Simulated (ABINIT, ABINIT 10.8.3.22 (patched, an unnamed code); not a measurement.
## How the form of the self-energy moves the gap of KZnF3 (Pm-3m)

Aim: compare treatments of exchange, screening and correlation for the gap of KZnF3 (Pm-3m).

Calculated with ABINIT 10.8.3.22 (patched build); LDA and many-body steps on it, plane waves.

### Step 1. The structure

The structure is cubic, space group Pm-3m (No. 221). The conventional cell has a = 4.050 Å, b = 4.050 Å, c = 4.050 Å, α = 90.00°, β = 90.00°, γ = 90.00°. Nearest to K lie 12 F at 2.86 Å. Nearest to Zn lie 6 F at 2.03 Å. F has 2 Zn at 2.03 Å and 4 K at 2.86 Å nearest. Farther neighbours and most contacts between anions are not listed.

The cell and positions come from the Crystallography Open Database and are kept as given unless a step says otherwise.

### Step 2. Empty states on the mesh, 2×2×2 mesh, 144 bands

This step: ABINIT 10.8.3.22 (patched build); DFT, LDA, plane waves, norm-conserving pseudopotentials.

The sums over transitions need many empty states on a uniform mesh; this step solves for them.

Contents of run.abi:

```
acell 3*1.0 Angstrom
rprim 
  4.050000000000 0.000000000000 0.000000000000
  0.000000000000 4.050000000000 0.000000000000
  0.000000000000 0.000000000000 4.050000000000
ntypat 3
znucl 19 30 9
natom 5
typat 1 2 3 3 3
xred 
  0.000000000000 0.000000000000 0.000000000000
  0.500000000000 0.500000000000 0.500000000000
  0.500000000000 0.500000000000 0.000000000000
  0.000000000000 0.500000000000 0.500000000000
  0.500000000000 0.000000000000 0.500000000000
pp_dirpath "pseudos"
pseudos "K.upf, Zn.upf, F.upf"
ecut 36
ngkpt 2 2 2
nshiftk 1
shiftk 0 0 0
kptopt 1
chksymbreak 0
iscf -2
irdden 1
istwfk *1
nband 144
nbdbuf 12
tolwfr 1e-09
nstep 60
prtvol 0
indata_prefix "in"
outdata_prefix "out"
tmpdata_prefix "tmp"
```

Started as:

```
> abinit run.abi > log
```

Numbers of over 12 decimals in the logs are rounded to 6 here.

The log of the run:

```text
.Version 10.8.3.22 of ABINIT. v10.8.2 released Aug 2026.

 Symmetries : space group Pm -3 m (#221); Bravais cP (primitive cubic)
[... echo of the input left out ...]
== DATASET  1 ==================================================================
-   mpi_nproc: 1, omp_nthreads: -1 (-1 if OMP is not activated)

--- !DatasetInfo
iteration_state: {dtset: 1, }
dimensions: {natom: 5, nkpt: 4, mband: 144, nsppol: 1, nspinor: 1, nspden: 1, mpw: 4680, }
cutoff_energies: {ecut:  36.0, pawecutdg:  -1.0, }
[...]
2.90376    2.90376    2.90376    2.92064    2.92845    2.92845    2.94036    2.94036
   2.94036    2.97393    2.97393    2.97393    3.02374    3.02374    3.02378    3.07942
 prteigrs : prtvol=0 or 1, do not print more k-points.

== END DATASET(S) ==============================================================
================================================================================

 -outvars: echo values of variables after computation  --------
            nband         144
             nkpt           4
          spgroup         221
 [... the other variables as echoed above ...]

 Calculation completed.
```

Run time: 89 s. Hardware: 1 MPI rank of Arm Neoverse V1, shared host; peak memory 0.12 GiB.

This step gave:

| Property | Result |
| --- | --- |
| gap | 3.736 eV |
| k of the valence top | 0.5, 0.5, 0.5 |
| k of the conduction bottom | 0, 0, 0 |
| least direct gap | 5.433 eV |
| k points computed | 4 |
| lowest point of the top converged band, above the valence top | 73.1358 eV |

On this mesh the gap is 3.736 eV.

The density comes from a self-consistent run that is not shown.

### Step 3. Screening, 2×2×2 mesh, 69 bands, screening to 114.3 eV

The RPA dielectric matrix is built and inverted for each q.

This step: RPA screening on LDA, plane waves, norm-conserving pseudopotentials.

run.abi: that of step 2 with these lines changed.

```diff
@@ -23,10 +23,11 @@
 chksymbreak 0
-iscf -2
-irdden 1
 istwfk *1
-nband 144
-nbdbuf 12
-tolwfr 1e-09
-nstep 60
-prtvol 0
+occopt 1
+irdwfk 1
+optdriver 3
+nband 69
+ecuteps 4.2
+inclvkb 2
+awtr 1
+symchi 1
 indata_prefix "in"
```

Started as:

```
> abinit run.abi > log
```

The log of the run:

```text
.Version 10.8.3.22 of ABINIT. v10.8.2 released Aug 2026.

 Symmetries : space group Pm -3 m (#221); Bravais cP (primitive cubic)
[... echo of the input left out ...]
== DATASET  1 ==================================================================
-   mpi_nproc: 1, omp_nthreads: -1 (-1 if OMP is not activated)

--- !DatasetInfo
iteration_state: {dtset: 1, }
dimensions: {natom: 5, nkpt: 4, mband: 69, nsppol: 1, nspinor: 1, nspden: 1, mpw: 4680, }
cutoff_energies: {ecut:  36.0, pawecutdg:  -1.0, }
electrons: {nelect:   5.00000000E+01, charge:   0.00000000E+00, occopt:   1.00000000E+00, tsmear:   1.00000000E-02, }

 SCREENING: Calculation of the susceptibility and dielectric matrices

 Based on a program developped by R.W. Godby, V. Olevano, G. Onida, and L. Reining.
 Incorporated in ABINIT by V. Olevano, G.-M. Rignanese, and M. Torrent.
.Using double precision arithmetic ; gwpc =  8

[... cell and pseudopotentials left out ...]
--------------------------------------------------------------------------------

 ==== K-mesh for the wavefunctions ====
 Number of points in the irreducible wedge :     4
[... list of points left out ...]
 Together with 48 symmetry operations and time-reversal symmetry
 yields     8 points in the full Brillouin Zone.

 ==== Q-mesh for the screening function ====
 Number of points in the irreducible wedge :     4
[... list of points left out ...]
 Together with 48 symmetry operations and time-reversal symmetry
 yields     8 points in the full Brillouin Zone.

 setmesh: FFT mesh size selected  =    27x   27x   27
          total number of points  =        19683

 vcoul_init : cutoff-mode = AUXILIARY_FUNCTION
 q-points for optical limit:   1
     1)      0.000010    0.000020    0.000030

- screening: taking advantage of time-reversal symmetry
- Maximum band index for partially occupied states nbvw = 25
- Remaining bands to be divided among processors   nbcw = 44
- Number of bands treated by each node ~44

 Number of electrons calculated from density =   50.0000; Expected =   50.0000
 average of density, n =  0.111534
 r_s =    1.2887
 omega_plasma =   32.2151 [eV]

 calculating chi0 at frequencies [eV] :
  1    0.000000E+00    0.000000E+00
  2    0.000000E+00    3.221512E+01

--------------------------------------------------------------------------------
  q-point number  1        q = ( 0.000000, 0.000000, 0.000000) [r.l.u.]
--------------------------------------------------------------------------------
[... chi0 elements left out ...]
 For q-point:  0.000010 0.000020 0.000030
  dielectric constant =   2.3991
  dielectric constant without local fields =   2.5319

  Average fulfillment of the sum rule on Im[epsilon] for q-point    1 :     26.73  [%]
[... wings left out ...]
  q-point number  2        q = ( 0.500000, 0.000000, 0.000000) [r.l.u.]
--------------------------------------------------------------------------------
[... chi0 elements left out ...]
  Average fulfillment of the sum rule on Im[epsilon] for q-point    2 :     33.20  [%]

 [... 2 further q-points ...]
```

The job ended after 22 s (1 MPI rank; peak memory 0.24 GiB).

Numbers from this step:

```yaml
eps_infinity_with_local_fields_on_this_mesh_along_the_program_s_q_direction: 2.399
the_same_without_local_fields: 2.532
plasma_frequency: 32.22 eV
plane_waves_in_the_screening_matrix: 179
```

Local fields lower ε∞ by 5 %. On a Γ-centred mesh this coarse the value itself is usually too large, while a short band sum pulls it down.

### Step 4. G0W0, Godby-Needs plasmon pole

The self-energy is evaluated for the states that the input lists, and the levels follow from it, in one-shot runs by the linearised quasiparticle equation.

This step: G0W0 on LDA, plane waves, norm-conserving pseudopotentials.

run.abi: that of step 3 with these lines changed.

```diff
@@ -26,8 +26,17 @@
 irdwfk 1
-optdriver 3
+optdriver 4
 nband 69
+gwcalctyp 0
+ecutsigx 36
+symsigma 1
+nkptgw 2
+kptgw 
+  0.5000000000 0.5000000000 0.5000000000
+  0.0000000000 0.0000000000 0.0000000000
+bdgw 
+  24 28
+  23 28
 ecuteps 4.2
-inclvkb 2
-awtr 1
-symchi 1
+irdscr 1
+ppmodel 1
 indata_prefix "in"
```

Started as:

```
> abinit run.abi > log
```

The log of the run:

```text
.Version 10.8.3.22 of ABINIT. v10.8.2 released Aug 2026.

 Symmetries : space group Pm -3 m (#221); Bravais cP (primitive cubic)
[... echo of the input left out ...]
== DATASET  1 ==================================================================
-   mpi_nproc: 1, omp_nthreads: -1 (-1 if OMP is not activated)

--- !DatasetInfo
iteration_state: {dtset: 1, }
dimensions: {natom: 5, nkpt: 4, mband: 69, nsppol: 1, nspinor: 1, nspden: 1, mpw: 4680, }
cutoff_energies: {ecut:  36.0, pawecutdg:  -1.0, }
electrons: {nelect:   5.00000000E+01, charge:   0.00000000E+00, occopt:   1.00000000E+00, tsmear:   1.00000000E-02, }

 SIGMA: Calculation of the GW corrections

 Based on a program developped by R.W. Godby, V. Olevano, G. Onida, and L. Reining.
 Incorporated in ABINIT by V. Olevano, G.-M. Rignanese, and M. Torrent.
.Using double precision arithmetic ; gwpc =  8

[... cell and pseudopotentials left out ...]
--------------------------------------------------------------------------------

 ==== K-mesh for the wavefunctions ====
 Number of points in the irreducible wedge :     4
[... list of points left out ...]
 Together with 48 symmetry operations and time-reversal symmetry
 yields     8 points in the full Brillouin Zone.

 ==== Q-mesh for screening function ====
 Number of points in the irreducible wedge :     4
[... list of points left out ...]
 Together with 48 symmetry operations and time-reversal symmetry
 yields     8 points in the full Brillouin Zone.

 vcoul_init : cutoff-mode = AUXILIARY_FUNCTION
 q-points for optical limit:   1
     1)      0.000010    0.000020    0.000030
 setmesh: FFT mesh size selected  =    45x   45x   45
          total number of points  =        91125

 Number of electrons calculated from density =   50.0000; Expected =   50.0000
 average of density, n =  0.111534
 r_s =    1.2887
 omega_plasma =   32.2151 [eV]

 === KS Band Gaps ===
  >>>> For spin  1
   Minimum direct gap =   5.4333 [eV], located at k-point      :   0.0000  0.0000  0.0000
   Fundamental gap    =   3.7358 [eV], Top of valence bands at :   0.5000  0.5000  0.5000
                                       Bottom of conduction at :   0.0000  0.0000  0.0000
 SIGMA fundamental parameters:
 PLASMON POLE MODEL  1
 number of plane-waves for SigmaX                 4625
 number of plane-waves for SigmaC and W            179
 number of plane-waves for wavefunctions          4625
 number of bands                                    69
 number of independent spin polarizations            1
 number of spinorial components                      1
 number of k-points in IBZ                           4
 number of q-points in IBZ                           4
 number of symmetry operations                      48
 number of k-points in BZ                            8
 number of q-points in BZ                            8
 number of frequencies for dSigma/dE                 9
 frequency step for dSigma/dE [eV]                0.25
 number of omega for Sigma on real axis              0
 max omega for Sigma on real axis  [eV]           0.00
 zcut for avoiding poles [eV]                     0.10

 EPSILON^-1 parameters (SCR file):
 dimension of the eps^-1 matrix on file            179
 dimension of the eps^-1 matrix used               179
 number of plane-waves for wavefunctions          4625
 number of bands                                    69
 number of q-points in IBZ                           4
 number of frequencies                               2
 number of real frequencies                          1
 number of imag frequencies                          1

 matrix elements of self-energy operator (all in [eV])

 Perturbative Calculation

--- !SelfEnergy_ee
iteration_state: {dtset: 1, }
kpoint     : [   0.500,    0.500,    0.500, ]
spin       : 1
KS_gap     :    8.371
QP_gap     :   12.875
Delta_QP_KS:    4.504
data: !SigmaeeData |
     Band     E0 <VxcDFT>   SigX SigC(E0)      Z dSigC/dE  Sig(E)    E-E0       E
       24   1.578 -28.882 -36.326   5.287   0.820  -0.220 -30.650  -1.769  -0.191
       25   1.578 -28.882 -36.326   5.287   0.820  -0.220 -30.650  -1.769  -0.191
       26   9.949 -11.845  -5.795  -2.951   0.883  -0.133  -9.109   2.736  12.684
       27   9.949 -11.845  -5.795  -2.951   0.883  -0.133  -9.109   2.736  12.684
       28   9.949 -11.845  -5.795  -2.951   0.883  -0.133  -9.109   2.736  12.684

--- !SelfEnergy_ee
iteration_state: {dtset: 1, }
kpoint     : [   0.000,    0.000,    0.000, ]
spin       : 1
KS_gap     :    5.433
QP_gap     :    9.417
Delta_QP_KS:    3.984
data: !SigmaeeData |
     Band     E0 <VxcDFT>   SigX SigC(E0)      Z dSigC/dE  Sig(E)    E-E0       E
       23  -0.120 -22.302 -29.749   5.451   0.804  -0.244 -23.907  -1.605  -1.724
       24  -0.120 -22.302 -29.749   5.451   0.804  -0.244 -23.907  -1.605  -1.724
       25  -0.120 -22.302 -29.749   5.451   0.804  -0.244 -23.907  -1.605  -1.724
       26   5.314 -13.917  -8.336  -2.861   0.874  -0.144 -11.538   2.379   7.692
       27  10.205 -10.303  -4.442  -2.822   0.892  -0.121  -7.593   2.710  12.915
       28  10.205 -10.303  -4.442  -2.822   0.892  -0.121  -7.593   2.710  12.915

== END DATASET(S) ==============================================================
================================================================================

 -outvars: echo values of variables after computation  --------
           etotal      0.0000000000E+00
            nband          69
             nkpt           4
          spgroup         221
 [... the other variables as echoed above ...]

 Calculation completed.
```

Wall time 9.9 s (1 MPI rank); peak memory 0.28 GiB.

Numbers from this step:

```
G0W0 gap on the points computed              : 7.883 eV
starting gap on the mesh                     : 3.736 eV
k of the valence top                         : 0.5, 0.5, 0.5
k of the conduction bottom                   : 0, 0, 0
Z at the valence top                         : 0.82
Z at the conduction bottom                   : 0.874
least direct G0W0 gap on the computed points : 9.416 eV
```

The gap on the mesh goes from 3.74 eV to 7.88 eV, a correction of +4.15 eV.

### Step 5. G0W0, Hybertsen-Louie plasmon pole

run.abi: that of step 4 with these lines changed.

```diff
@@ -40,3 +40,3 @@
 irdscr 1
-ppmodel 1
+ppmodel 2
 indata_prefix "in"
```

Started as:

```
> abinit run.abi > log
```

The log of the run:

```text
.Version 10.8.3.22 of ABINIT. v10.8.2 released Aug 2026.

 Symmetries : space group Pm -3 m (#221); Bravais cP (primitive cubic)
[... echo of the input left out ...]
== DATASET  1 ==================================================================
-   mpi_nproc: 1, omp_nthreads: -1 (-1 if OMP is not activated)

--- !DatasetInfo
iteration_state: {dtset: 1, }
dimensions: {natom: 5, nkpt: 4, mband: 69, nsppol: 1, nspinor: 1, nspden: 1, mpw: 4680, }
cutoff_energies: {ecut:  36.0, pawecutdg:  -1.0, }
electrons: {nelect:   5.00000000E+01, charge:   0.00000000E+00, occopt:   1.00000000E+00, tsmear:   1.00000000E-02, }

 SIGMA: Calculation of the GW corrections

 Based on a program developped by R.W. Godby, V. Olevano, G. Onida, and L. Reining.
 Incorporated in ABINIT by V. Olevano, G.-M. Rignanese, and M. Torrent.
.Using double precision arithmetic ; gwpc =  8

[... cell and pseudopotentials left out ...]
--------------------------------------------------------------------------------

 ==== K-mesh for the wavefunctions ====
 Number of points in the irreducible wedge :     4
[... list of points left out ...]
 Together with 48 symmetry operations and time-reversal symmetry
 yields     8 points in the full Brillouin Zone.

 ==== Q-mesh for screening function ====
 Number of points in the irreducible wedge :     4
[... list of points left out ...]
 Together with 48 symmetry operations and time-reversal symmetry
 yields     8 points in the full Brillouin Zone.

 vcoul_init : cutoff-mode = AUXILIARY_FUNCTION
 q-points for optical limit:   1
     1)      0.000010    0.000020    0.000030
 setmesh: FFT mesh size selected  =    45x   45x   45
          total number of points  =        91125

 Number of electrons calculated from density =   50.0000; Expected =   50.0000
[...]
number of omega for Sigma on real axis              0
 max omega for Sigma on real axis  [eV]           0.00
 zcut for avoiding poles [eV]                     0.10

 EPSILON^-1 parameters (SCR file):
 dimension of the eps^-1 matrix on file            179
 dimension of the eps^-1 matrix used               179
 number of plane-waves for wavefunctions          4625
 number of bands                                    69
 number of q-points in IBZ                           4
 number of frequencies                               2
 number of real frequencies                          1
 number of imag frequencies                          1

 matrix elements of self-energy operator (all in [eV])

 Perturbative Calculation

--- !SelfEnergy_ee
iteration_state: {dtset: 1, }
kpoint     : [   0.500,    0.500,    0.500, ]
spin       : 1
KS_gap     :    8.371
QP_gap     :   13.537
Delta_QP_KS:    5.166
data: !SigmaeeData |
     Band     E0 <VxcDFT>   SigX SigC(E0)      Z dSigC/dE  Sig(E)    E-E0       E
       24   1.578 -28.882 -36.326   4.711   0.905  -0.104 -31.357  -2.475  -0.897
       25   1.578 -28.882 -36.326   4.711   0.905  -0.104 -31.357  -2.475  -0.897
       26   9.949 -11.845  -5.795  -3.141   0.925  -0.081  -9.154   2.691  12.640
[...]
--- !SelfEnergy_ee
iteration_state: {dtset: 1, }
kpoint     : [   0.000,    0.000,    0.000, ]
spin       : 1
KS_gap     :    5.433
QP_gap     :    9.841
Delta_QP_KS:    4.407
data: !SigmaeeData |
     Band     E0 <VxcDFT>   SigX SigC(E0)      Z dSigC/dE  Sig(E)    E-E0       E
[...]
27  10.205 -10.303  -4.442  -3.062   0.929  -0.077  -7.704   2.599  12.804
       28  10.205 -10.303  -4.442  -3.062   0.929  -0.077  -7.704   2.599  12.804

== END DATASET(S) ==============================================================
================================================================================

 -outvars: echo values of variables after computation  --------
           etotal      0.0000000000E+00
            nband          69
             nkpt           4
          spgroup         221
 [... the other variables as echoed above ...]

 Calculation completed.
```

Wall time 9.6 s (1 MPI rank); peak memory 0.28 GiB.

Numbers from this step:

| Property | Result |
| --- | --- |
| G0W0 gap on the points computed | 8.388 eV |
| starting gap on the mesh | 3.736 eV |
| k of the valence top | 0.5, 0.5, 0.5 |
| k of the conduction bottom | 0, 0, 0 |
| Z at the valence top | 0.905 |
| Z at the conduction bottom | 0.921 |
| least direct G0W0 gap on the computed points | 9.841 eV |

Against G0W0 in ABINIT (2×2×2 mesh, 69 bands, screening to 114.3 eV, Godby-Needs plasmon pole), the gap moves by +0.505 eV.

### Step 6. G0W0, von der Linden-Horsch plasmon pole

run.abi: that of step 5 with these lines changed.

```diff
@@ -40,3 +40,3 @@
 irdscr 1
-ppmodel 2
+ppmodel 3
 indata_prefix "in"
```

Started as:

```
> abinit run.abi > log
```

The log of the run:

```text
.Version 10.8.3.22 of ABINIT. v10.8.2 released Aug 2026.

 Symmetries : space group Pm -3 m (#221); Bravais cP (primitive cubic)
[... echo of the input left out ...]
== DATASET  1 ==================================================================
-   mpi_nproc: 1, omp_nthreads: -1 (-1 if OMP is not activated)

--- !DatasetInfo
iteration_state: {dtset: 1, }
dimensions: {natom: 5, nkpt: 4, mband: 69, nsppol: 1, nspinor: 1, nspden: 1, mpw: 4680, }
cutoff_energies: {ecut:  36.0, pawecutdg:  -1.0, }
[...]
Band     E0 <VxcDFT>   SigX SigC(E0)      Z dSigC/dE  Sig(E)    E-E0       E
[...]
27  10.205 -10.303  -4.442  -2.969   0.939  -0.064  -7.586   2.717  12.922
       28  10.205 -10.303  -4.442  -2.969   0.939  -0.064  -7.586   2.717  12.922

== END DATASET(S) ==============================================================
================================================================================

 -outvars: echo values of variables after computation  --------
           etotal      0.0000000000E+00
            nband          69
             nkpt           4
          spgroup         221
 [... the other variables as echoed above ...]

 Calculation completed.
```

Run time: 6.4 s. Hardware: 1 MPI rank; peak memory 0.28 GiB.

Numbers from this step:

| Quantity | Value |
| --- | --- |
| G0W0 gap on the points computed | 7.85 eV |
| starting gap on the mesh | 3.736 eV |
| k of the valence top | 0.5, 0.5, 0.5 |
| k of the conduction bottom | 0, 0, 0 |
| least direct G0W0 gap on the computed points | 9.569 eV |

Against G0W0 in ABINIT (2×2×2 mesh, 69 bands, screening to 114.3 eV, Godby-Needs plasmon pole), the gap moves by −0.033 eV.

(Part 1 of 2 ends here.)

[Paths, hosts, dates, memory and timing lines, banners, echoed tables and standing remarks are left out of the program output.]

[Logs are printed without paths, hosts, clocks, repeated set-up lines and the standing remarks that a program may print on its own settings, such as how far it seeks lower states.]

[Runs of the session that timed out or met a known fault of the program may be left out.]

[Hosts, paths, dates, database ids (printed as entryN), source tags and the programs' standing remarks are cut or masked in the printed files.]

[G0W0 gaps are taken among the corrected bands and points alone; a level outside them can change the order at an edge.]

[Where the unnamed code stands beside ABINIT at settings called matched, ABINIT's density can come from a denser mesh and the files from another edition; pairs whose starting gaps differed by over 0.03 eV were left out, so agreement reads better than it is.]
